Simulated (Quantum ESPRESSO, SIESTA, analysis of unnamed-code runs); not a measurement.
# MgF2 (P4_2/mnm):Mg_i (4-fold void), a ladder of methods on one cell (SIESTA), part 2 of 3

Question: at which Fermi levels does Mg_i (4-fold void) in MgF2 (P4_2/mnm) change its charge, and how much of the answer depends on the k-points? The model is a cell of 72 host atoms with 1 Mg put in.

SIESTA 5.4.2; SIESTA numerical-orbital DFT, PBEsol, DZP basis, PseudoDojo 0.4.1 potentials converted to PSML; charged supercells in a uniform background, point-charge correction with alignment at far sites.

So far. Step 2 (Band edges): The gap at this level is 6.66 eV.

## Step 3: Relaxing each charge state

Level of this step: SIESTA numerical-orbital DFT, PBEsol, DZP basis, PseudoDojo 0.4.1 potentials converted to PSML; relaxation of all atoms of a defect supercell at fixed charge in a uniform background (SIESTA).

Each state starts from the atoms near the defect displaced at random, so that no symmetry of the ideal site is imposed. An odd electron count needs spin polarisation, and the total moment is held fixed to keep the state apart from its neighbours in spin. Charge +1 is shown in full.

Contents of defect.fdf:

```
SystemName                      Mg25F48
SystemLabel                     defect
NumberOfSpecies                 2
NumberOfAtoms                   73
%block ChemicalSpeciesLabel
  1   12 Mg
  2    9 F
%endblock ChemicalSpeciesLabel
LatticeConstant                 1.0 Ang
%block LatticeVectors
     9.236844000     0.000000000     0.000000000
     0.000000000     9.236844000     0.000000000
     0.000000000     0.000000000     9.294456000
%endblock LatticeVectors
AtomicCoordinatesFormat         Fractional
%block AtomicCoordinatesAndAtomicSpecies
     0.250611244     0.244994060     0.168621362  1
    -0.003187246     0.004365657     0.000288374  1
     0.346824472     0.342706091    -0.000871999  2
     0.397257621     0.095943135     0.168142106  2
     0.151007958     0.149525701    -0.004630722  2
     0.103229961     0.402074469     0.165564876  2
     0.247198750     0.251659732     0.504297543  1
    -0.001798788     0.000955117     0.328349064  1
     0.348801143     0.342590176     0.333453830  2
     0.402068390     0.097931610     0.500000000  2
     0.152504234     0.150005150     0.328378779  2
     0.096353094     0.396890578     0.500015628  2
     0.250000000     0.250000000     0.833333333  1
     0.000000000     0.000000000     0.666666667  1
     0.347931610     0.347931610     0.666666667  2
     0.402068390     0.097931610     0.833333333  2
     0.148076606     0.150329174     0.669862706  2
     0.099673111     0.402094813     0.828239854  2
     0.250000000     0.750000000     0.166666667  1
     0.004379946     0.500138760     0.003158119  1
     0.347931610     0.847931610     0.000000000  2
     0.402068390     0.597931610     0.166666667  2
     0.152068390     0.652068390     0.000000000  2
     0.098676875     0.898247613     0.170404726  2
     0.250000000     0.750000000     0.500000000  1
    -0.000502108     0.505385811     0.333128156  1
     0.347931610     0.847931610     0.333333333  2
     0.402068390     0.597931610     0.500000000  2
     0.148218999     0.650155510     0.336603042  2
     0.097023717     0.897171735     0.497891784  2
     0.250000000     0.750000000     0.833333333  1
     0.000000000     0.500000000     0.666666667  1
     0.347931610     0.847931610     0.666666667  2
     0.402068390     0.597931610     0.833333333  2
     0.152068390     0.652068390     0.666666667  2
     0.097931610     0.902068390     0.833333333  2
     0.754656183     0.250014260     0.169410253  1
     0.500000000     0.000000000     0.000000000  1
     0.848202369     0.346706074    -0.005232952  2
     0.899351579     0.099340231     0.171104012  2
     0.646685134     0.152392937    -0.000462857  2
     0.594176231     0.401249310     0.162878739  2
     0.749460672     0.250349850     0.505341480  1
     0.500000000     0.000000000     0.333333333  1
     0.846699953     0.352918312     0.331635845  2
     0.904783801     0.099186613     0.504483488  2
     0.646926144     0.152084564     0.335013634  2
     0.597931610     0.402068390     0.500000000  2
     0.750000000     0.250000000     0.833333333  1
     0.500000000     0.000000000     0.666666667  1
     0.852035420     0.351280402     0.667776002  2
     0.907452385     0.097994488     0.833886968  2
     0.652068390     0.152068390     0.666666667  2
     0.597931610     0.402068390     0.833333333  2
     0.750000000     0.750000000     0.166666667  1
     0.500000000     0.500000000     0.000000000  1
     0.847931610     0.847931610     0.000000000  2
     0.905336415     0.598811852     0.170865038  2
     0.652068390     0.652068390     0.000000000  2
     0.597931610     0.902068390     0.166666667  2
     0.750000000     0.750000000     0.500000000  1
     0.500000000     0.500000000     0.333333333  1
     0.852553007     0.845676412     0.331653113  2
     0.899053451     0.602104764     0.498338057  2
     0.652068390     0.652068390     0.333333333  2
     0.597931610     0.902068390     0.500000000  2
     0.750000000     0.750000000     0.833333333  1
     0.500000000     0.500000000     0.666666667  1
     0.847931610     0.847931610     0.666666667  2
     0.902068390     0.597931610     0.833333333  2
     0.652068390     0.652068390     0.666666667  2
     0.597931610     0.902068390     0.833333333  2
     0.002196748     0.254701658     0.248469930  1
%endblock AtomicCoordinatesAndAtomicSpecies
%block kgrid.MonkhorstPack
    1   0   0  0.25
    0   1   0  0.25
    0   0   1  0.25
%endblock kgrid.MonkhorstPack
XC.Functional                   GGA
XC.Authors                      PBEsol
PAO.BasisSize                   DZP
PAO.EnergyShift                 0.005 Ry
Mesh.Cutoff                     300 Ry
NetCharge                       1.0
Spin                            polarized
%block DM.InitSpin
     6   0.200
    11   0.200
    40   0.200
    45   0.200
    73   0.200
%endblock DM.InitSpin
Spin.Fix                        true
Spin.Total                      1.0
OccupationFunction              FD
ElectronicTemperature           0.01 eV
MaxSCFIterations                150
SCF.MustConverge                true
SCF.Mixer.Method                Pulay
SCF.Mixer.Weight                0.1
SCF.Mixer.History               10
SCF.DM.Tolerance                3.0e-4
SCF.H.Tolerance                 3.0e-3 eV
WriteForces                     true
Charge.Mulliken                 end
SaveRho                         true
SaveElectrostaticPotential      true
Charge.Hirshfeld                end
Charge.Voronoi                  end
MD.TypeOfRun                    Broyden
MD.Steps                        90
MD.MaxForceTol                  0.04 eV/Ang
MD.MaxDispl                     0.15 Ang
WriteCoorStep                   true
AtomCoorFormatOut               Fractional
```

On the command line:

```
$ OMP_NUM_THREADS=1 siesta defect.fdf > defect.out
```

The log of the run:

```text
Version         : 5.4.2

                           ***********************
                           *  WELCOME TO SIESTA  *
                           ***********************

[...]
reinit: Reading from file defect.fdf

reinit: -----------------------------------------------------------------------
reinit: System Name: Mg25F48
reinit: -----------------------------------------------------------------------
reinit: System Label: defect
reinit: -----------------------------------------------------------------------

[...]
initatom: Reading input for the pseudopotentials and atomic orbitals ----------
Species number:   1 Atomic number:   12 Label: Mg
Species number:   2 Atomic number:    9 Label: F

[... pseudopotential checks and orbital generation ...]

prinput: Basis input

PAO.BasisType split

%block ChemicalSpeciesLabel
    1   12 Mg                      # Species index, atomic number, species label
    2    9 F                       # Species index, atomic number, species label
%endblock ChemicalSpeciesLabel

%block PAO.Basis                 # Define Basis set
# WARNING: This information might be incomplete!
Mg                    4                    # Species label, number of l-shells
 n=2   0   1                         # n, l, Nzeta
   2.491
   1.000
 n=3   0   2                         # n, l, Nzeta
   7.764      5.512
   1.000      1.000
 n=2   1   1                         # n, l, Nzeta
   2.793
   1.000
 n=3   1   1                         # n, l, Nzeta
   7.764
   1.000
F                     2                    # Species label, number of l-shells
 n=2   0   2                         # n, l, Nzeta
   3.462      2.100
   1.000      1.000
 n=2   1   2 P   1                   # n, l, Nzeta, Polarization, NzetaPol
   4.300      2.583
   1.000      1.000
%endblock PAO.Basis

prinput: ----------------------------------------------------------------------

coor:   Atomic-coordinates input format  =     Fractional

[...]
siesta: System type = bulk

initatomlists: Number of atoms, orbitals, and projectors:     73   849   824

[... echo of the settings ...]

siesta: k-grid: Number of k-points = 1
siesta: k-points from Monkhorst-Pack grid
siesta: k-cutoff (effective) =     4.618 Ang
siesta: k-point supercell and displacements
siesta: k-grid:     1     0     0      0.250
siesta: k-grid:     0     1     0      0.250
siesta: k-grid:     0     0     1      0.250

diag: Algorithm                                     = D&C
diag: Absolute tolerance                            =  0.100E-15
diag: Orthogonalization factor                      =  0.100E-05

superc: Internal auxiliary supercell:     3 x     3 x     3  =      27
superc: Number of atoms, orbitals, and projectors:   1971  22923  22248

                     ====================================
                        Begin Broyden opt. move =      0
                     ====================================

[...]
superc: Internal auxiliary supercell:     3 x     3 x     3  =      27
superc: Number of atoms, orbitals, and projectors:   1971  22923  22248

outcell: Unit cell vectors (Ang):
        9.236844    0.000000    0.000000
        0.000000    9.236844    0.000000
        0.000000    0.000000    9.294456

outcell: Cell vector modules (Ang)   :    9.236844    9.236844    9.294456
outcell: Cell angles (23,13,12) (deg):     90.0000     90.0000     90.0000
outcell: Cell volume (Ang**3)        :    792.9964
[...]
Initializing Density Matrix...

[...]
DM filled with atomic data (user-defined):
Note: For starting DM, Qtot, Tr[D*S] =        585.00000000        586.00000000

InitMesh: MESH = 100 x 100 x 100 = 1000000
InitMesh: Mesh cutoff (required, used) =   300.000   319.929 Ry

[...]
iscf     Eharris(eV)        E_KS(eV)     FreeEng(eV)     dDmax     Ef_up Ef_dn(eV) dHmax(eV)
   scf:    1   -72438.413800   -72497.774955   -72497.774955  0.826940 -2.009336 -3.244907 10.803336
[...]
scf:    2   -72345.538650   -72467.140858   -72467.140858  0.702713 -2.471711 -5.136158 13.342140
[...]
scf:    3   -72543.621417   -72522.345449   -72522.345449  0.440379 -2.000617 -4.554917  1.591698
[...]
scf:    4   -72522.388512   -72522.402153   -72522.402153  0.020990 -2.160355 -4.712816  1.033358
[...]
scf:    5   -72522.583670   -72522.504887   -72522.504887  0.026561 -1.733511 -3.303833  0.412781
[...]
scf:    6   -72522.560319   -72522.547034   -72522.547034  0.018771 -1.716371 -3.278585  0.153965
[...]
scf:    7   -72522.549903   -72522.549410   -72522.549410  0.002343 -1.734182 -3.296227  0.076868
[...]
scf:    8   -72522.550213   -72522.549888   -72522.549888  0.002679 -1.708913 -3.267230  0.029074
[...]
scf:    9   -72522.549899   -72522.549912   -72522.549912  0.000719 -1.699438 -3.256921  0.018013
[...]
scf:   10   -72522.549948   -72522.549936   -72522.549936  0.000366 -1.699830 -3.257048  0.005334
[...]
spin moment: {S} , |S| = {        0.0        0.0    1.00000 }     1.00000

SCF Convergence by DM+H criterion
max |DM_out - DM_in|         :     0.0000747042
max |H_out - H_in|      (eV) :     0.0016876149
SCF cycle converged after 12 iterations

Using DM_out to compute the final energy and forces

siesta: E_KS(eV) =           -72522.5499

[...]
scf:    1   -72526.377016   -72526.325475   -72526.325475  0.057993 -1.264861 -2.356848  0.177907
[...]
scf:    2   -72526.319247   -72526.324359   -72526.324359  0.011075 -1.431933 -2.365868  0.236891
[...]
scf:    3   -72526.327536   -72526.326692   -72526.326692  0.006810 -1.299439 -2.392366  0.014562
[...]
scf:    4   -72526.326744   -72526.326725   -72526.326725  0.000372 -1.303806 -2.396914  0.001633
[...]
scf:    5   -72526.326727   -72526.326726   -72526.326726  0.000070 -1.303623 -2.396753  0.001053
     spin moment: {S} , |S| = {        0.0        0.0    1.00000 }     1.00000

SCF Convergence by DM+H criterion
[...]
SCF cycle converged after 5 iterations

[...]
siesta: E_KS(eV) =           -72526.3267

siesta: Atomic forces (eV/Ang):
     1   -0.009334    0.025696    0.006324
     2    0.004440    0.008661    0.001181
     3   -0.017553    0.026577   -0.010412
     4    0.012808    0.031332   -0.004576
     5   -0.010079    0.028055    0.012298
     6   -0.001113   -0.008777    0.010435
     7   -0.002032    0.008391   -0.000277
     8    0.016400    0.010906   -0.004105
     9   -0.001382    0.024881    0.021053
    10   -0.014865   -0.013060    0.006582
[...]
69   -0.001123    0.000110   -0.000041
    70   -0.009518    0.002003   -0.004647
    71   -0.010281    0.006817   -0.002256
    72   -0.009513   -0.009864    0.000065
    73    0.003794   -0.003241    0.000547
   Tot    0.027248    0.015622   -0.027272
   Max    0.035531
   Res    0.012375    sqrt( Sum f_i^2 / 3N )
   Max    0.035531    constrained

Stress tensor Voigt[x,y,z,yz,xz,xy] (kbar):      -32.41      -32.29      -24.82       -0.39       -0.41       -0.19
[...]
outcoor: Relaxed atomic coordinates (fractional):
    0.28906893    0.25913089    0.15957653   1       1  Mg
    0.00100743   -0.00290967   -0.00216739   1       2  Mg
    0.35349820    0.35205990   -0.01312392   2       3  F
    0.41855658    0.09803224    0.16360036   2       4  F
    0.14688077    0.16305629    0.01953422   2       5  F
    0.10735056    0.41102647    0.17647717   2       6  F
    0.25285230    0.25072283    0.50230859   1       7  Mg
    0.00943562   -0.03967655    0.34023301   1       8  Mg
    0.35286774    0.34667939    0.33847458   2       9  F
    0.40099488    0.09695340    0.50114308   2      10  F
    0.16153246    0.14186876    0.32362242   2      11  F
    0.08590343    0.39609213    0.47905058   2      12  F
    0.24616655    0.24735596    0.83289752   1      13  Mg
   -0.00259868    0.00387025    0.66714189   1      14  Mg
    0.34501677    0.34912108    0.66787378   2      15  F
    0.39557644    0.09385915    0.83565238   2      16  F
[...]
0.25372707    0.75013311    0.16385049   1      19  Mg
   -0.00093179    0.50246618   -0.00233347   1      20  Mg
[...]
0.25952621    0.75101554    0.50498000   1      25  Mg
   -0.01013295    0.53972455    0.34011282   1      26  Mg
[...]
0.74013951    0.74862476    0.50517253   1      61  Mg
    0.49942103    0.50343651    0.33623156   1      62  Mg
[...]
0.59563812    0.90231639    0.50173673   2      66  F
    0.75204952    0.75042690    0.83124286   1      67  Mg
    0.50036379    0.49807316    0.66900091   1      68  Mg
    0.84382053    0.85459938    0.66435520   2      69  F
    0.90095373    0.59512530    0.83201206   2      70  F
    0.64960762    0.65157639    0.67014175   2      71  F
    0.59855515    0.89972588    0.83027374   2      72  F
   -0.00009913    0.25009229    0.25173985   1      73  Mg

[...]
siesta: Final energy (eV):
siesta:  Band Struct. =  -17113.554831
siesta:       Kinetic =   44282.059301
siesta:       Hartree =   23174.345575
[...]
siesta:         Exch. =  -11673.146317
siesta:         Corr. =    -777.722672
[...]
siesta:   Exch.-corr. =  -12450.868989
siesta:  Ion-electron =  -92704.875850
siesta:       Ion-ion =  -34826.986763
[...]
siesta:         Total =  -72526.326726
siesta:      Fermi_up =      -1.303623
siesta:      Fermi_dn =      -2.396753

siesta: Stress tensor (static) (eV/Ang**3):
siesta:    -0.020232   -0.000120   -0.000255
siesta:    -0.000120   -0.020153   -0.000242
siesta:    -0.000255   -0.000242   -0.015490

siesta: Cell volume =        792.996360 Ang**3

siesta: Pressure (static):
siesta:                Solid            Molecule  Units
siesta:           0.00020285          0.00020096  Ry/Bohr**3
siesta:           0.01862467          0.01845161  eV/Ang**3
siesta:          29.84001844         29.56273949  kBar

[...]
mulliken: Qtot =      293.000

[...]
mulliken: Qtot =      292.000

Mulliken Atomic Populations:
Atom #   charge [q] valence [e]      Sz [e]  Species
     1     1.131522    8.868478    0.067646  Mg
     2     1.170546    8.829454    0.044129  Mg
     3    -0.607253    7.607253    0.000396  F
     4    -0.596154    7.596154    0.000259  F
     5    -0.546814    7.546814   -0.000073  F
     6    -0.554813    7.554813    0.000441  F
     7     1.167617    8.832383    0.045489  Mg
     8     1.133197    8.866803    0.066030  Mg
     9    -0.596696    7.596696    0.000313  F
    10    -0.590604    7.590604    0.000523  F
    11    -0.555408    7.555408    0.000371  F
    12    -0.545683    7.545683    0.000542  F
    13     1.186447    8.813553    0.029188  Mg
    14     1.186737    8.813263    0.030033  Mg
    15    -0.593213    7.593213    0.000462  F
    16    -0.591750    7.591750    0.000261  F
[...]
19     1.204177    8.795823    0.023187  Mg
    20     1.169167    8.830833    0.045839  Mg
[...]
25     1.201489    8.798511    0.022418  Mg
    26     1.131414    8.868586    0.065965  Mg
[...]
61     1.196527    8.803473    0.026355  Mg
    62     1.202681    8.797319    0.023238  Mg
[...]
66    -0.602672    7.602672    0.000357  F
    67     1.198990    8.801010    0.015897  Mg
    68     1.199889    8.800111    0.013967  Mg
    69    -0.591727    7.591727    0.000207  F
    70    -0.593191    7.593191    0.000364  F
    71    -0.607015    7.607015    0.000330  F
    72    -0.606996    7.606996    0.000387  F
    73     0.920273    9.079727    0.173797  Mg
 Total     1.000000                1.000000

[...]
Job completed
```

The steps and moves of this run count from the displaced start.

Step by step:

```
step  energy less that of the first step (eV)  largest force (eV/Å)
   0                                   0.0000                5.3166
   1                                  -1.8201                3.0224
   2                                  -2.8068                0.8867
   3                                  -3.0991                0.5815
   4                                  -3.3699                0.4133
   5                                  -3.5079                0.2697
   6                                  -3.5849                0.1944
   7                                  -3.6444                0.1488
   8                                  -3.6777                0.1249
   9                                  -3.7082                0.1026
  10                                  -3.7198                0.0921
  11                                  -3.7398                0.0792
  12                                  -3.7537                0.0689
  13                                  -3.7643                0.0601
  14                                  -3.7768                0.0430
```

The atoms that moved most (Å):

```
atom      dx      dy      dz  length
Mg37  -0.406  -0.086  -0.088   0.424
 Mg8   0.104  -0.375   0.111   0.405
 Mg1   0.355   0.131  -0.084   0.388
Mg26  -0.089   0.317   0.065   0.336
  F5  -0.038   0.125   0.225   0.260
 F39   0.045  -0.095   0.232   0.255
 F46   0.080   0.040  -0.230   0.247
 F12  -0.096  -0.007  -0.195   0.217
```

Neighbours of Mg73 at the end:

```
atom  distance (Å)
 F45         1.917
 F11         1.917
 F40         1.919
  F6         1.919
 F12         2.629
 F46         2.638
 F39         2.670
  F5         2.673
```

Energies on the run's own zero. States near gap, by row:

```
spin  k  band  energy (eV)  filled by count
  up  0   289       -9.292                1
  up  0   290       -9.219                1
  up  0   291       -9.192                1
  up  0   292       -9.025                1
  up  0   293       -2.206                1
  up  0   294      -0.9802                0
  up  0   295      -0.6994                0
  up  0   296      -0.6348                0
  up  0   297       0.2539                0
down  0   288       -9.299                1
down  0   289       -9.287                1
down  0   290       -9.214                1
down  0   291       -9.187                1
down  0   292       -9.021                1
down  0   293       -2.097                0
down  0   294      -0.8873                0
down  0   295      -0.6343                0
down  0   296       -0.569                0
```

[end of part 2 of 3]

[Logs are printed without paths, hosts, clocks, repeated set-up lines and the standing remarks that a program may print on its own settings, such as how far it seeks lower states.]

[Hosts, paths, dates, database ids (printed as entryN), source tags and the programs' standing remarks are cut or masked in the printed files.]

[For some hosts the program warned that the k-mesh of the response run may be too coarse for force constants and the static dielectric constant; such warnings are not shown here.]

[Charge tables in the logs are Mulliken or Hirshfeld populations, whose sizes and signs can differ; where basis functions stand at a vacancy, SIESTA counts their charge against the missing atom's valence.]

[In relaxation paths of CP2K, step 0 can be the structure after the first move, since the trajectory file begins there, and the last row can be the final structure solved once more.]

[This study's Quantum ESPRESSO runs used version 7.5.]
